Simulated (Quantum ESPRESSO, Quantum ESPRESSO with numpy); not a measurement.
# ZrO2 (Cubic zirconia): strain of the first free axis against imposed strain, fitted and tested on a withheld row

The database entry behind the starting cell differs from later determinations by our own check (about 0.5 % short), so it need not match the best structure at ambient conditions.

System: ZrO2 (Cubic zirconia), 1 Zr and 2 O in the cell. From the study “ZrO2 (Cubic zirconia) under biaxial strain, [111] free”.

Method: DFT PBE, scalar-relativistic, plane waves, SSSP efficiency pseudopotentials (Quantum ESPRESSO 7.5). Settings shared by all rows: cutoff 60 Ry, 6×6×6 k-mesh. Under compression the gap changes by +26 meV for each per cent of compression (line through 5 points, worst residual 1 meV). Under tension the gap changes by -17 meV for each per cent of tension (line through 5 points, worst residual 1 meV). Semilocal functionals usually give gaps that are too small, and light masses that are too light along with them. Spin–orbit coupling is left out, which can shift and split bands of the heavier elements.

In-plane strain imposed, axis [111] free.

Computed values, one withheld:

```tsv
imposed strain	strain of the first free axis
-0.02	0.02570
-0.015	0.01896
-0.01	?
-0.005	0.00612
0	-0.00008
0.005	-0.00612
0.01	-0.01207
0.015	-0.01784
0.02	-0.02355
```

Q: Fit the rows given and predict the strain of the first free axis at imposed strain = -0.01.

**Law.** Within linear elasticity a free axis answers in proportion to the imposed strain x; a constant takes up the residual stress of the start and a quadratic term the anharmonic part. In symbols, η = c0 + c1 x + c2 x².

**Fit.** Least squares on 8 rows gives c0 = -7.4601e-5, c1 = -1.2293 and c2 = 2.86414.

```tsv
imposed strain	computed	fit	computed − fit
-0.02	0.02570	0.025657	0.000043
-0.015	0.01896	0.019009	-0.000049
-0.005	0.00612	0.006144	-0.000024
0	-0.00008	-0.000075	-0.000005
0.005	-0.00612	-0.006149	0.000029
0.01	-0.01207	-0.012081	0.000011
0.015	-0.01784	-0.017870	0.000030
0.02	-0.02355	-0.023515	-0.000035
```

The ratio is c1 = -1.23.

**Prediction.** At imposed strain = -0.01 the law predicts 0.012505. The computed value is 0.01247, 0.000035 below the prediction (0.3 % of it). The row lies between fitted rows, so this is an interpolation. The miss is about equal to the rms residual of the fit, 0.000032.

Measured cost of this study's runs, whether or not they are used above (Quantum ESPRESSO's pw.x, PBE, ZrO2, 3 atoms, cutoff 60 Ry), all on 4 MPI ranks of Intel Xeon Platinum 8259CL at 2.50GHz (Skylake/Cascade Lake), shared host:

| run | k-mesh | dense mesh | runs | wall time |
| --- | --- | --- | --- | --- |
| SCF | 6×6×6 | – | 3 | 6.3 to 10 s each |
| cell relaxation | 6×6×6 | – | 1 | 33 s |
| relaxation of atoms | 6×6×6 | – | 20 | 11 to 29 s each |
| states at fixed density | 10×10×10 | 10×10×10 | 1 | 12 s |
| bands at fixed density | – | – | 36 | 3.6 to 25 s each |
| states at fixed density | 12×12×12 | 12×12×12 | 8 | 18 s each |

Each time is that of one step. Some steps read the files of earlier runs, which need not all be listed here.

[Launcher and loader lines and one remark on files are left out of these logs.]

[Logs are printed without paths, hosts, clocks, repeated set-up lines and the standing remarks that a program may print on its own settings, such as how far it seeks lower states.]

[Hosts, paths, dates, database ids (printed as entryN), source tags and the programs' standing remarks are cut or masked in the printed files.]
